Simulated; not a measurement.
# Carriers in SnO2

Wanted: the gap, valleys, effective masses and constant-relaxation-time transport of SnO2.

Program: an electronic-structure code. Level of theory: DFT PBEsol, scalar-relativistic, plane waves, PAW; PAW set soft_1. Results are calculated unless marked as measured.

This is a report of a sequence of runs, with most program output left out.

## Step 1: The starting structure

The structure is cubic, space group Fd-3m (No. 227). Conventional cell: a = 9.047 Å, b = 9.047 Å, c = 9.047 Å, α = 90.00°, β = 90.00°, γ = 90.00°. Sn has 6 O at 2.13 Å nearest. Nearest to O lie 3 Sn at 2.13 Å. Farther neighbours and most contacts between anions are not listed.

## Step 2: A first look on a coarse mesh

A coarse mesh with broad smearing shows cheaply whether there is a gap and how far the cell is from rest. The later settings follow from it.

File input.yaml:

```yaml
crystal:
  lattice:
    - [0.0, 4.52347, 4.52347]
    - [4.52347, 0.0, 4.52347]
    - [4.52347, 4.52347, 0.0]
  atoms:
    - { symbol: Sn, position: [0.125, 0.125, 0.625] }
    - { symbol: Sn, position: [0.625, 0.125, 0.125] }
    - { symbol: Sn, position: [0.125, 0.625, 0.125] }
    - { symbol: Sn, position: [0.125, 0.125, 0.125] }
    - { symbol: O, position: [0.890756, 0.890756, 0.890756] }
    - { symbol: O, position: [0.890756, 0.327732, 0.890756] }
    - { symbol: O, position: [0.890756, 0.890756, 0.327732] }
    - { symbol: O, position: [0.327732, 0.890756, 0.890756] }
    - { symbol: O, position: [0.922268, 0.359244, 0.359244] }
    - { symbol: O, position: [0.359244, 0.359244, 0.922268] }
    - { symbol: O, position: [0.359244, 0.922268, 0.359244] }
    - { symbol: O, position: [0.359244, 0.359244, 0.359244] }
kpoints:
  mp_grid: { grid: [4, 4, 4] }
hamiltonian:
  xc: pbesol
  pseudopotentials: { kind: paw, paw: { folder: soft_1 }, xc_functional: pbe }
scf:
  occupations: { method: gaussian, width: 0.1 }
output:
  forces: true
  stress: true
  eigenvalues: true
basis:
  ecutwfc: 600.0
```

The run is started by

```bash
$ dft run input.yaml --threads 4 --pin off --max-ram 10240MiB --backend cpu --events-out ev --progress --plain --runs-dir out
```

Run time: 2.9 s. Hardware: 4 threads of Arm Neoverse V2, shared host; peak memory 0.79 GiB.

This step gave:

```yaml
free_energy: -28283.8744 eV
pressure: -4.692 GPa
energy_per_atom: -2356.9895 eV
volume_per_atom: 15.43 Å³/atom
vbm_k: 0, 0, 0
cbm_k: 0, 0, 0
gap_on_the_ground_state_mesh: 1.777 eV
direct_gap_on_the_ground_state_mesh: 1.777 eV
```

Force by atom:

```tsv
atom	x (eV/Å)	y (eV/Å)	z (eV/Å)	size
Sn1	0.000	0.000	0.000	0.000
Sn2	0.000	0.000	0.000	0.000
Sn3	0.000	0.000	0.000	0.000
Sn4	0.000	0.000	0.000	0.000
O5	0.209	0.209	0.209	0.362
O6	-0.209	0.209	-0.209	0.362
O7	-0.209	-0.209	0.209	0.362
O8	0.209	-0.209	-0.209	0.362
O9	-0.209	0.209	0.209	0.362
O10	0.209	0.209	-0.209	0.362
O11	0.209	-0.209	0.209	0.362
O12	-0.209	-0.209	-0.209	0.362
```

The cell starts stretched (-4.7 GPa), and the mesh shows a gap of 1.78 eV.

## Step 3: Relaxing the structure

Gaps and masses hang on the geometry, which is therefore relaxed at this level first.

Changes to input.yaml since step 2:

```diff
@@ -19,3 +19,3 @@
 kpoints:
-  mp_grid: { grid: [4, 4, 4] }
+  mp_grid: { grid: [6, 6, 6] }
 hamiltonian:
@@ -24,3 +24,3 @@
 scf:
-  occupations: { method: gaussian, width: 0.1 }
+  occupations: { method: gaussian, width: 0.02 }
 output:
@@ -29,3 +29,12 @@
   eigenvalues: true
+  write_density: true
+  write_potential: true
+  elf: true
+  volumetric_format: npy
 basis:
   ecutwfc: 600.0
+relax:
+  adjacent_minimum: "off"
+  f_tol: 0.005
+  max_steps: 80
+  cell: { stress_tol: 0.05 }
```

Run time: 27 s. Hardware: 4 threads; peak memory 0.9 GiB; 1.7 min of CPU time.

Relaxation path:

```tsv
step	energy less that of the first step (eV)	largest force component (eV/Å)	pressure (GPa)	volume (Å³)
1	0.0000	0.2092	-4.69	185.12
2	-0.0828	0.1034	0.21	176.37
3	-0.0975	0.0114	0.03	178.67
4	-0.0976	0.0003	0.00	178.53
5*	-0.0971	0.0002	0.00	178.53
```

Relaxation steps marked * repeat the geometry before them on a plane-wave basis chosen anew for their cell, so energy and pressure can jump there.

Forces are held to the 48 operations that the run works with; a distortion that breaks them can't arise in this run.

```tsv
conventional cell, symmetrised	before	after	change
a (Å)	9.047	8.938	-1.2 %
b (Å)	9.047	8.938	-1.2 %
c (Å)	9.047	8.938	-1.2 %
volume (Å³/atom)	15.43	14.88	-3.6 %
```

This step gave:

```
free energy                         : -28283.9718 eV
pressure                            : -0.002543 GPa
energy per atom                     : -2356.9976 eV
volume per atom                     : 14.88 Å³/atom
gap on the ground-state mesh        : 1.991 eV
direct gap on the ground-state mesh : 1.991 eV
```

Valence density in the ac plane of the conventional cell at fractional y = 0.125, with atoms of Sn and O within 0.2 Å of it. It is the smooth field of the valence electrons, not physical close to the nuclei.

Values in units of 1e0 e/Å³, 13 rows by 16 columns, each cell a mean:
```
0.1 0.4 0.8 0.4 0.3 2.0 2.6 0.6 0.6 2.1 1.8 0.3 0.0 0.0 0.0 0.0
0.2 2.5 5.6 1.7 1.0 7.1 9.1 2.0 1.0 4.7 3.9 0.5 0.0 0.0 0.0 0.0
0.2 1.2 2.5 0.9 0.4 2.0 2.7 0.6 0.3 0.7 0.6 0.1 0.0 0.0 0.0 0.0
0.2 1.0 1.4 0.4 0.4 1.3 1.1 0.2 0.1 0.0 0.0 0.0 0.0 0.2 0.3 0.2
0.9 6.5 8.5 1.8 1.0 5.0 4.1 0.5 0.0 0.0 0.0 0.0 0.2 2.0 4.4 1.4
0.6 3.5 4.6 1.0 0.4 1.4 1.2 0.2 0.0 0.0 0.0 0.0 0.2 1.8 3.9 1.3
0.3 0.8 0.7 0.2 0.1 0.1 0.1 0.0 0.0 0.1 0.2 0.1 0.2 0.6 0.8 0.4
1.0 4.4 3.6 0.4 0.0 0.0 0.0 0.0 0.1 1.3 2.9 1.0 0.7 5.1 6.7 1.5
0.7 2.5 2.1 0.3 0.0 0.0 0.0 0.0 0.2 2.3 5.2 1.6 0.8 5.2 6.7 1.5
0.1 0.2 0.1 0.0 0.0 0.0 0.1 0.1 0.1 0.6 0.9 0.4 0.3 0.7 0.8 0.2
0.0 0.0 0.0 0.0 0.1 0.8 1.6 0.6 0.5 3.4 4.5 1.0 0.8 3.3 2.7 0.4
0.0 0.0 0.0 0.0 0.2 2.6 5.8 1.8 1.0 6.5 8.5 1.8 0.9 3.8 3.2 0.4
0.0 0.0 0.0 0.0 0.1 0.8 1.4 0.6 0.3 1.1 1.4 0.3 0.2 0.3 0.3 0.1
```
Columns run along a (8.9 Å), rows up along c (8.9 Å), edges of the conventional cell, whose origin can differ from the input's. Atoms in or near the plane, at fractional coordinates: Sn at (0.88, 0.38), Sn at (0.38, 0.88), Sn at (0.62, 0.12), Sn at (0.12, 0.62), O at (0.11, 0.39), O at (0.61, 0.89), O at (0.39, 0.11), O at (0.89, 0.61), O at (0.86, 0.14), O at (0.36, 0.64), O at (0.64, 0.36), O at (0.14, 0.86).

Electrostatic potential energy in the ac plane of the conventional cell at fractional y = 0.125, with atoms of Sn and O within 0.2 Å of it. With pseudopotentials it is smooth inside the atoms' cores, unlike the true potential.

Values in eV, 13 rows by 16 columns, each cell a mean:
```
 14  11   4   8  -1 -15 -15  -8   4 -13  -9   9  12  13  14  14
 12 -13 -30 -10 -12   1   9 -17  -3 -28 -23  10  13  14  14  14
 11  -2 -16   0  -2 -15 -14  -8   8   5   8  14  14  14  13  13
  3 -11 -13  -2   5  -6  -3   8  12  13  14  14  14  13  10  10
-12  -2   6 -17  -3 -30 -24   9  13  13  14  14  13  -8 -25  -6
 -6 -14 -10 -12   5  -4   1  13  14  14  13  13  11  -8 -24  -4
  6  -2  -2   7  11  13  14  14  14  14  13  11   6  -5  -7   2
 -2 -28 -23   9  13  13  14  14  13  -1 -16   0  -9  -8  -2 -15
  2 -14  -8  12  14  14  13  13  12 -13 -29  -9  -9  -8  -2 -15
 10  12  13  14  14  14  13  12   8   1  -5   4   4  -6  -7   3
 13  13  14  14  14   6  -5   5  -6 -13 -10 -12   1 -21 -16   9
 14  14  14  13  12 -15 -31 -11 -12  -2   6 -17  -1 -23 -17  11
 14  14  13  12  10   1  -8   4   2 -12 -13  -2   9  10  12  14
```
Columns run along a (8.9 Å; values clipped at the 3rd and 97th percentile), rows up along c (8.9 Å), edges of the conventional cell, whose origin can differ from the input's. Atoms in or near the plane, at fractional coordinates: Sn at (0.88, 0.38), Sn at (0.38, 0.88), Sn at (0.62, 0.12), Sn at (0.12, 0.62), O at (0.11, 0.39), O at (0.61, 0.89), O at (0.39, 0.11), O at (0.89, 0.61), O at (0.86, 0.14), O at (0.36, 0.64), O at (0.64, 0.36), O at (0.14, 0.86).

ELF in the ac plane of the conventional cell at fractional y = 0.125, with atoms of Sn and O within 0.2 Å of it. It is the smooth field of the valence electrons, not physical close to the nuclei.

Ten even steps from '_' (0.00) to '@' (0.85), each cell a mean:
```
__==**##**--....::::::::::==##%%##++::____________
--##@@@@@@##--::..__..::--##%%##%%%%==..__________
++@@@@%%%%%%==..______..--%%%%**@@@@**..________..
==%%@@**##%%==::______..--##@@@@@@@@++..__________
::**%%%%%%##--::......::::++##@@%%##--____________
..--++**++--..::------::....--++==::______::::..__
..::::::::::::++##%%##==..____..______..==####++::
::::..__..::==%%%%%%@@##--____________==%%@@@@%%**
--..______::==%%####@@%%++..________..**@@@@##%%%%
--..______::==%%@@@@@@%%==__________..++@@%%**%%%%
::::......::::++%%@@%%**::____________--##@@%%%%**
..::----::....::==++==::____..::::..__..--++**++--
--**%%%%**--..____..______::++####++::..::::::::..
++%%%%%%@@**::__________..++@@@@@@%%++::..____..::
**%%####@@%%--__________::##@@@@%%@@**::..______::
++%%@@@@@@%%--__________::##@@%%**%%##::..____..::
--**%%@@%%++..__________..==%%%%%%%%++::::....::::
..::==++==..____..::::..__::==++**==::..::----::..
______..______--**##**==....::::::::..--**%%##**::
..__________::**@@@@@@##==::..____..::**%%%%%%%%++
::__________==%%@@%%##%%++::______..::##%%**%%@@##
::__________--##@@####%%++::______..::**@@@@@@@@##
____________..++%%@@%%%%==::......::::==##%%@@##==
____..::..____::==****==::..------::....--++++--__
```
Columns run along a (8.9 Å), rows up along c (8.9 Å), edges of the conventional cell, whose origin can differ from the input's. Atoms in or near the plane, at fractional coordinates: Sn at (0.88, 0.38), Sn at (0.38, 0.88), Sn at (0.62, 0.12), Sn at (0.12, 0.62), O at (0.11, 0.39), O at (0.61, 0.89), O at (0.39, 0.11), O at (0.89, 0.61), O at (0.86, 0.14), O at (0.36, 0.64), O at (0.64, 0.36), O at (0.14, 0.86).

## Step 4: Tighter thresholds

The runs that follow take small differences, which need a base closer to rest than an ordinary relaxation gives.

File input.yaml:

```yaml
crystal:
  lattice:
    - [0.0, 4.4691677559, 4.4691677559]
    - [4.4691677559, 0.0, 4.4691677559]
    - [4.4691677559, 4.4691677559, 0.0]
  atoms:
    - { symbol: Sn, position: [0.125, 0.125, 0.625] }
    - { symbol: Sn, position: [0.625, 0.125, 0.125] }
    - { symbol: Sn, position: [0.125, 0.625, 0.125] }
    - { symbol: Sn, position: [0.125, 0.125, 0.125] }
    - { symbol: O, position: [0.8906378909, 0.8906378909, 0.8906378909] }
    - { symbol: O, position: [0.8906378909, 0.3280863274, 0.8906378909] }
    - { symbol: O, position: [0.8906378909, 0.8906378909, 0.3280863274] }
    - { symbol: O, position: [0.3280863274, 0.8906378909, 0.8906378909] }
    - { symbol: O, position: [0.9219136726, 0.3593621091, 0.3593621091] }
    - { symbol: O, position: [0.3593621091, 0.3593621091, 0.9219136726] }
    - { symbol: O, position: [0.3593621091, 0.9219136726, 0.3593621091] }
    - { symbol: O, position: [0.3593621091, 0.3593621091, 0.3593621091] }
kpoints:
  mp_grid: { grid: [6, 6, 6] }
hamiltonian:
  xc: pbesol
  pseudopotentials: { kind: paw, paw: { folder: soft_1 }, xc_functional: pbe }
scf:
  occupations: { method: fixed }
output:
  forces: true
  stress: true
  eigenvalues: true
basis:
  ecutwfc: 600.0
relax:
  adjacent_minimum: "off"
  f_tol: 0.001
  max_steps: 60
  cell: { stress_tol: 0.01 }
```

The job ended after 11 s (4 threads; peak memory 0.87 GiB; 43 s of CPU time).

Little changed from the start: no atom moved by 0.005 Å and no cell edge by 0.1 %.

Numbers from this step:

```yaml
pressure: -0.002548 GPa
```

## Step 5: Bands over the whole zone

A mesh of 8×8×8 points at fixed density shows where the extrema lie and feeds the interpolation.

Changes to input.yaml since step 4:

```diff
@@ -20,2 +20,7 @@
   mp_grid: { grid: [6, 6, 6] }
+  band_path:
+    path:
+      - [[0.0, 0.0, 0.0], [0.5, 0.0, 0.5], [0.625, 0.25, 0.625]]
+      - [[0.375, 0.375, 0.75], [0.0, 0.0, 0.0], [0.5, 0.5, 0.5], [0.5, 0.25, 0.75], [0.5, 0.0, 0.5]]
+    npoints: 8
 hamiltonian:
@@ -24,13 +29,14 @@
 scf:
-  occupations: { method: fixed }
+  occupations: { method: gaussian, width: 0.01 }
+  n_extra_bands: 18
 output:
-  forces: true
-  stress: true
   eigenvalues: true
+  boltztrap: { nscf_kmesh: [8, 8, 8] }
 basis:
   ecutwfc: 600.0
-relax:
-  adjacent_minimum: "off"
-  f_tol: 0.001
-  max_steps: 60
-  cell: { stress_tol: 0.01 }
+checkpoint:
+  read: start.run
+  write: ck
+  compress: false
+  write_wavefunctions: false
+  write_every: 100000
```

Elapsed: 17 s, on 4 threads; peak memory 0.94 GiB.

This step gave:

```
energy per atom : -2356.9977 eV
```

Electronic bands along the path, in eV, zero at the Fermi level of the run; v1 is the highest filled band, c1 the lowest empty one:

```tsv
point	v4	v3	v2	v1	c1	c2	c3	c4
Γ	-1.40	-1.00	-1.00	-1.00	1.00	4.50	4.50	4.50
halfway	-1.46	-1.30	-1.01	-1.01	2.07	4.42	4.80	4.80
X	-1.54	-1.54	-1.02	-1.02	3.65	3.65	5.05	5.05
halfway	-1.50	-1.48	-1.06	-1.04	3.60	3.72	5.03	5.04
U	-1.44	-1.38	-1.14	-1.08	3.44	3.91	4.97	5.01
jump to K	-1.44	-1.38	-1.14	-1.08	3.44	3.91	4.97	5.01
halfway	-1.28	-1.17	-1.15	-1.08	2.12	4.51	4.74	4.78
Γ	-1.40	-1.00	-1.00	-1.00	1.00	4.50	4.50	4.50
halfway	-1.35	-1.13	-1.07	-1.07	1.81	4.54	4.69	4.69
L	-1.26	-1.26	-1.21	-1.21	2.69	4.28	4.87	4.87
halfway	-1.35	-1.26	-1.20	-1.15	3.03	4.20	4.89	4.93
W	-1.34	-1.34	-1.15	-1.15	3.70	3.70	4.99	4.99
halfway	-1.45	-1.45	-1.07	-1.07	3.68	3.68	5.02	5.02
X	-1.54	-1.54	-1.02	-1.02	3.65	3.65	5.05	5.05
```

The path shows a direct gap of 1.99 eV (valence top at Γ, conduction bottom at Γ).

## Step 6: Effective masses

The curvature is taken from levels at small steps around each extremum, in 13 directions and at two step lengths.

Changes to input.yaml since step 5:

```diff
@@ -20,7 +20,2 @@
   mp_grid: { grid: [6, 6, 6] }
-  band_path:
-    path:
-      - [[0.0, 0.0, 0.0], [0.5, 0.0, 0.5], [0.625, 0.25, 0.625]]
-      - [[0.375, 0.375, 0.75], [0.0, 0.0, 0.0], [0.5, 0.5, 0.5], [0.5, 0.25, 0.75], [0.5, 0.0, 0.5]]
-    npoints: 8
 hamiltonian:
@@ -33,3 +28,13 @@
   eigenvalues: true
-  boltztrap: { nscf_kmesh: [8, 8, 8] }
+  eigenstates:
+    kpoints:
+      - [0.0, 0.0, 0.0]
+      - [0.0, 0.005690321, 0.005690321]
+      - [0.005690321, 0.0, 0.005690321]
+      - [0.005690321, 0.005690321, 0.0]
+      - [0.004023665, 0.004023665, 0.008047329]
+      - [-0.004023665, 0.004023665, 0.0]
+      - [0.004023665, 0.008047329, 0.004023665]
+      - [-0.004023665, 0.0, 0.004023665]
+      [... 98 more points cut here ...]
 basis:
```

The job ended after 29 s (4 threads; peak memory 1.4 GiB).

This step gave:

- gap: 1.992 eV
- least direct gap at the extrema: 1.992 eV

Principal masses from central differences at 0.008 and 0.03 1/Å; none where several bands meet, where no mass tensor could be fitted or where the gap at the point is too small for a parabola. Band extrema:

```tsv
band	point	k1	k2	k3	valleys in the zone	degeneracy	E - E_VBM (eV)	direct gap there (eV)	m1 (m_e)	m2 (m_e)	m3 (m_e)	DOS mass of one valley (m_e)	conductivity mass (m_e)	non-parabolicity (1/eV)
conduction	Γ	0	0	0	1	1	1.992	1.992	0.324	0.324	0.324	0.324	0.324	-
valence	Γ	0	0	0	1	3	0	1.992	-	-	-	-	-	-
```

Cartesian directions of the cell. Directional masses, by row:

```tsv
band	point	branch from the edge	offset from the edge (eV)	m along 100 (m_e)	m along 010 (m_e)	m along 001 (m_e)	m along 110 (m_e)	m along 101 (m_e)	m along 011 (m_e)	m along 111 (m_e)
conduction	Γ	1	0	0.324	0.324	0.324	0.324	0.324	0.324	0.324
valence	Γ	1	0	15	15	15	14.5	14.5	14.5	4.14
valence	Γ	2	0	15	15	15	3.04	3.04	3.04	4.14
valence	Γ	3	0	1.34	1.34	1.34	2.07	2.07	2.07	2.51
```

The band alignment (eV, zero at the valence-band maximum):

```tsv
	energy (eV)
conduction Γ	1.99
valence Γ	0.00
valence Γ	0.00
valence Γ	0.00
```

The refined gap is 1.992 eV, within a few meV of the value on the ground-state mesh. The valence top is threefold here, which spin–orbit coupling would split.

(Part 1 of 2 ends here.)

[Launcher and loader lines and one remark on files are left out of these logs.]

[Logs are printed without paths, hosts, clocks, repeated set-up lines and the standing remarks that a program may print on its own settings, such as how far it seeks lower states.]

[Hosts, paths, dates, database ids (printed as entryN), source tags and the programs' standing remarks are cut or masked in the printed files.]
